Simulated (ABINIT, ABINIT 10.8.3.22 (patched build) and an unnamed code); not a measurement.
## NaF (Villiaumite): one GW calculation in two programs

Aim: repeat a many-body step on NaF (Villiaumite) in a second program.

Method: PBEsol and many-body steps on it, plane waves, in ABINIT 10.8.3.22 (patched build) and the unnamed code.

This is a report of a sequence of runs, with most program output left out.

## (1) The starting structure

Symmetry: Fm-3m, No. 225, cubic system. Conventional cell: a = 4.640 Å, b = 4.640 Å, c = 4.640 Å, α = 90.00°, β = 90.00°, γ = 90.00°. Nearest to Na lie 6 F at 2.32 Å. Nearest to F lie 6 Na at 2.32 Å. Farther neighbours and most contacts between anions are not listed.

The cell and positions come from the Crystallography Open Database and are kept as given unless a step says otherwise.

## (2) Empty states on the mesh, 4×4×4 mesh, 90 bands

This step: ABINIT 10.8.3.22 (patched build); DFT, PBEsol, plane waves, norm-conserving pseudopotentials.

The sums over transitions need many empty states on a uniform mesh; this step solves for them.

The input, run.abi:

```
acell 3*1.0 Angstrom
rprim 
  -0.000000000000 2.320000000000 2.320000000000
  2.320000000000 -0.000000000000 2.320000000000
  2.320000000000 2.320000000000 -0.000000000000
ntypat 2
znucl 11 9
natom 2
typat 1 2
xred 
  0.000000000000 0.000000000000 0.000000000000
  0.500000000000 0.500000000000 0.500000000000
pp_dirpath "pseudos"
pseudos "Na.upf, F.upf"
ecut 38
ngkpt 4 4 4
nshiftk 1
shiftk 0 0 0
kptopt 1
chksymbreak 0
iscf -2
irdden 1
istwfk *1
nband 90
nbdbuf 8
tolwfr 1e-09
nstep 60
prtvol 0
indata_prefix "in"
outdata_prefix "out"
tmpdata_prefix "tmp"
```

Run with:

```sh
$ abinit run.abi > log
```

Hardware: 1 MPI rank of Arm Neoverse V2, shared host.

This step gave:

```yaml
gap: 6.181 eV
k_of_the_valence_top: 0, 0, 0
k_of_the_conduction_bottom: 0, 0, 0
least_direct_gap: 6.181 eV
k_points_computed: 8
lowest_point_of_the_top_converged_band_above_the_valence_top: 116.0911 eV
```

On this mesh the gap is 6.181 eV.

The density comes from a self-consistent run that is not shown.

## (3) Screening, 4×4×4 mesh, 38 bands, screening to 141.5 eV

The RPA dielectric matrix is built and inverted for each q.

This step: RPA screening on PBEsol, plane waves, norm-conserving pseudopotentials.

Changes to run.abi since step 2:

```diff
@@ -20,10 +20,11 @@
 chksymbreak 0
-iscf -2
-irdden 1
 istwfk *1
-nband 90
-nbdbuf 8
-tolwfr 1e-09
-nstep 60
-prtvol 0
+occopt 1
+irdwfk 1
+optdriver 3
+nband 38
+ecuteps 5.2
+inclvkb 2
+awtr 1
+symchi 1
 indata_prefix "in"
```

Run with:

```sh
$ abinit run.abi > log
```

Numbers from this step:

```
ε∞ with local fields, on this mesh, along the program's q direction : 1.817
the same without local fields                                       : 1.904
plasma frequency                                                    : 29.72 eV
plane waves in the screening matrix                                 : 113
```

Local fields lower ε∞ by 5 %. On a Γ-centred mesh this coarse the value itself is usually too large, while a short band sum pulls it down.

## (4) ABINIT, norm-conserving, Godby-Needs plasmon pole

The self-energy is evaluated for the states that the input lists, and the levels follow from it, in one-shot runs by the linearised quasiparticle equation.

This step: G0W0 on PBEsol, plane waves, norm-conserving pseudopotentials.

Changes to run.abi since step 3:

```diff
@@ -23,8 +23,15 @@
 irdwfk 1
-optdriver 3
+optdriver 4
 nband 38
+gwcalctyp 0
+ecutsigx 38
+symsigma 1
+nkptgw 1
+kptgw 
+  0.0000000000 0.0000000000 0.0000000000
+bdgw 
+  6 12
 ecuteps 5.2
-inclvkb 2
-awtr 1
-symchi 1
+irdscr 1
+ppmodel 1
 indata_prefix "in"
```

Run with:

```sh
$ abinit run.abi > log
```

Numbers from this step:

- G0W0 gap on the points computed: 10.45 eV
- starting gap on the mesh: 6.181 eV
- k of the valence top: 0, 0, 0
- k of the conduction bottom: 0, 0, 0
- Z at the valence top: 0.822
- Z at the conduction bottom: 0.904
- least direct G0W0 gap on the computed points: 10.45 eV

The gap on the mesh goes from 6.18 eV to 10.45 eV, a correction of +4.27 eV.

## (5) Screening, 4×4×4 mesh, 38 bands, screening to 141.5 eV

This step: RPA screening on PBEsol, plane waves, norm-conserving pseudopotentials.

Changes to run.abi since step 4:

```diff
@@ -23,15 +23,14 @@
 irdwfk 1
-optdriver 4
+optdriver 3
 nband 38
-gwcalctyp 0
-ecutsigx 38
-symsigma 1
-nkptgw 1
-kptgw 
-  0.0000000000 0.0000000000 0.0000000000
-bdgw 
-  6 12
 ecuteps 5.2
-irdscr 1
-ppmodel 1
+inclvkb 2
+awtr 1
+symchi 1
+gwcalctyp 2
+nfreqre 16
+freqremax 40 eV
+nfreqim 8
+spmeth 1
+nomegasf 120
 indata_prefix "in"
```

Run with:

```sh
$ abinit run.abi > log
```

Numbers from this step:

* ε∞ with local fields, on this mesh, along the program's q direction: 1.818
* the same without local fields: 1.906
* plasma frequency: 29.72 eV
* plane waves in the screening matrix: 113

## (6) ABINIT, norm-conserving, contour deformation

This step: G0W0 on PBEsol, plane waves, norm-conserving pseudopotentials.

Changes to run.abi since step 5:

```diff
@@ -23,14 +23,14 @@
 irdwfk 1
-optdriver 3
+optdriver 4
 nband 38
+gwcalctyp 2
+ecutsigx 38
+symsigma 1
+nkptgw 1
+kptgw 
+  0.0000000000 0.0000000000 0.0000000000
+bdgw 
+  6 12
 ecuteps 5.2
-inclvkb 2
-awtr 1
-symchi 1
-gwcalctyp 2
-nfreqre 16
-freqremax 40 eV
-nfreqim 8
-spmeth 1
-nomegasf 120
+irdscr 1
 indata_prefix "in"
```

Run with:

```sh
$ abinit run.abi > log
```

Hardware: 1 MPI rank.

Numbers from this step:

```
G0W0 gap on the points computed              : 10.40 eV
starting gap on the mesh                     : 6.181 eV
k of the valence top                         : 0, 0, 0
k of the conduction bottom                   : 0, 0, 0
Z at the valence top                         : 0.801
Z at the conduction bottom                   : 0.895
least direct G0W0 gap on the computed points : 10.40 eV
```

Against G0W0 in ABINIT (4×4×4 mesh, 38 bands, screening to 141.5 eV, Godby-Needs plasmon pole), the gap moves by −0.056 eV.

## (7) the unnamed code, norm-conserving, Godby-Needs plasmon pole

This step: unnamed code; G0W0 on PBEsol, plane waves, norm-conserving pseudopotentials.

Now the one-shot GW correction: screening in the RPA, then the self-energy of the levels asked for.

The input, input.yaml:

```yaml
crystal:
  lattice:
    - [0.0, 2.32, 2.32]
    - [2.32, 0.0, 2.32]
    - [2.32, 2.32, 0.0]
  atoms:
    - { symbol: Na, position: [0.0, 0.0, 0.0] }
    - { symbol: F, position: [0.5, 0.5, 0.5] }
kpoints:
  mp_grid: { grid: [4, 4, 4] }
hamiltonian:
  xc: pbesol
  pseudopotentials: { kind: nc, accuracy: standard }
scf:
  occupations: { method: fixed }
gw:
  n_empty_bands: 30
  ecut_chi: 141.5
  qp_bands: [v2, c2]
  qp_kpoints: [[0.0, 0.0, 0.0]]
  screening: { model: godby_needs }
  pair_densities: pseudo
  plasmon_pole_fit_frequency: 29.7215
basis:
  ecutwfc: 1034.03
```

Run with:

```sh
$ dft run input.yaml --threads 1 --pin off --max-ram 1382MiB --backend cpu --events-out ev --progress --plain --runs-dir out
```

The job ended after 2.4 s (1 thread; peak memory 0.26 GiB).

Numbers from this step:

```yaml
g0w0_gap_on_the_points_computed: 10.47 eV
starting_gap_on_the_mesh: 6.180 eV
z_at_the_valence_top: 0.8220
z_at_the_conduction_bottom: 0.9030
k_of_the_valence_top: 0, 0, 0
k_of_the_conduction_bottom: 0, 0, 0
gap_by_the_linearised_equation: 10.52 eV
```

Against G0W0 in ABINIT (4×4×4 mesh, 38 bands, screening to 141.5 eV, Godby-Needs plasmon pole), the gap moves by +0.017 eV.

## (8) the unnamed code, PAW, contour deformation

This step: G0W0 on PBEsol, plane waves, PAW.

input.yaml, the sections that differ from step 7:

```yaml
hamiltonian:
  xc: pbesol
gw:
  n_empty_bands: 30
  ecut_chi: 141.5
  qp_bands: [v2, c2]
  qp_kpoints: [[0.0, 0.0, 0.0]]
  screening: { model: contour_deformation }
# crystal, kpoints, scf: as in step 7
# basis: removed
```

The job ended after 1.3 s (1 thread; peak memory 0.24 GiB).

Numbers from this step:

```yaml
g0w0_gap_on_the_points_computed: 10.35 eV
starting_gap_on_the_mesh: 6.161 eV
z_at_the_valence_top: 0.7991
z_at_the_conduction_bottom: 0.8932
k_of_the_valence_top: 0, 0, 0
k_of_the_conduction_bottom: 0, 0, 0
gap_by_the_linearised_equation: 10.43 eV
```

Against G0W0 in ABINIT (4×4×4 mesh, 38 bands, screening to 141.5 eV, contour deformation), the gap moves by −0.052 eV.

## (9) the unnamed code, norm-conserving, contour deformation

This step: G0W0 on PBEsol, plane waves, norm-conserving pseudopotentials.

Changes to input.yaml since step 8:

```diff
@@ -12,2 +12,3 @@
   xc: pbesol
+  pseudopotentials: { kind: nc, accuracy: standard }
 scf:
@@ -20 +21,4 @@
   screening: { model: contour_deformation }
+  pair_densities: pseudo
+basis:
+  ecutwfc: 1034.03
```

Wall time 2.5 s (1 thread); peak memory 0.24 GiB.

This step gave:

| Property | Result |
| --- | --- |
| G0W0 gap on the points computed | 10.38 eV |
| starting gap on the mesh | 6.180 eV |
| k of the valence top | 0, 0, 0 |
| k of the conduction bottom | 0, 0, 0 |
| gap by the linearised equation | 10.47 eV |

Against G0W0 in ABINIT (4×4×4 mesh, 38 bands, screening to 141.5 eV, contour deformation), the gap moves by −0.019 eV.

## (10) Side by side

Times are wall times on the hardware named with each run, good to a factor of about two.

| run | mesh | bands | screening cutoff (eV) | DFT gap (eV) | gap on the mesh (eV) | direct (eV) | ε∞ used | time |
| --- | --- | --- | --- | --- | --- | --- | --- | --- |
| ABINIT, norm-conserving, Godby-Needs plasmon pole | 4×4×4 | 38 | 141.5 | 6.181 | 10.453 | 10.453 | 1.82 | - |
| ABINIT, norm-conserving, contour deformation | 4×4×4 | 38 | 141.5 | 6.181 | 10.397 | 10.397 | 1.82 | - |
| unnamed code, norm-conserving, Godby-Needs plasmon pole | 4×4×4 | 38 | 141.5 | 6.180 | 10.470 | - | 1.82 | 2.4 s |
| unnamed code, PAW, contour deformation | 4×4×4 | 38 | 141.5 | 6.161 | 10.345 | - | 1.82 | 1.3 s |
| unnamed code, norm-conserving, contour deformation | 4×4×4 | 38 | 141.5 | 6.180 | 10.378 | - | 1.82 | 2.5 s |

## (11) What came out

```yaml
abinit_norm_conserving_godby_needs_plasmon_pole: 10.453 eV
abinit_norm_conserving_contour_deformation: 10.397 eV
dft_norm_conserving_godby_needs_plasmon_pole: 10.470 eV
dft_paw_contour_deformation: 10.345 eV
dft_norm_conserving_contour_deformation: 10.378 eV
known_limits: not at the basis limit; coarse k mesh
```

What this shows: unnamed code, norm-conserving, Godby-Needs plasmon pole lies +0.017 eV from ABINIT, norm-conserving, Godby-Needs plasmon pole; the starts differ by −0.001 eV and the shifts by +0.018 eV. The unnamed code solves the quasiparticle equation for its root while ABINIT linearises it; linearised, the unnamed code gives 10.520 eV, +0.067 eV from ABINIT. The unnamed code, PAW, contour deformation lies −0.052 eV from ABINIT, norm-conserving, contour deformation; the starts differ by −0.019 eV and the shifts by −0.032 eV. The unnamed code solves the quasiparticle equation for its root while ABINIT linearises it; linearised, the unnamed code gives 10.431 eV, +0.034 eV from ABINIT. The unnamed code, norm-conserving, contour deformation lies −0.019 eV from ABINIT, norm-conserving, contour deformation; the starts differ by −0.001 eV and the shifts by −0.019 eV. The unnamed code solves the quasiparticle equation for its root while ABINIT linearises it; linearised, the unnamed code gives 10.468 eV, +0.071 eV from ABINIT. Rows with PAW differ in potentials and in the treatment of core-valence exchange; only pairs with norm-conserving files and the same frequency model test the programs themselves. The unnamed code builds its density on the GW mesh itself and its time holds the whole chain; ABINIT read a density from a denser mesh. Bands and cutoff are finite, so the gap is not at the basis limit. The miss can reach some tenths of an eV and take either sign; the mesh is an error of its own. In the G0W0 runs levels were corrected at 1 k point alone, so a gap called «on the mesh» is the least over those, and an edge elsewhere would be missed. The 4×4×4 mesh is coarse for this cell (its supercell is 13 Å along the shortest edge). The RPA ε∞ on it, from the PBEsol start, is 1.82; such meshes misread the long-range screening, most where the gap is narrow.

[Paths, hosts, dates, memory and timing lines, banners, echoed tables and standing remarks are left out of the program output.]

[Logs are printed without paths, hosts, clocks, repeated set-up lines and the standing remarks that a program may print on its own settings, such as how far it seeks lower states.]

[Runs of the session that timed out or met a known fault of the program may be left out.]

[Hosts, paths, dates, database ids (printed as entryN), source tags and the programs' standing remarks are cut or masked in the printed files.]

[G0W0 gaps are taken among the corrected bands and points alone; a level outside them can change the order at an edge.]

[Where the unnamed code stands beside ABINIT at settings called matched, ABINIT's density can come from a denser mesh and the files from another edition; pairs whose starting gaps differed by over 0.03 eV were left out, so agreement reads better than it is.]
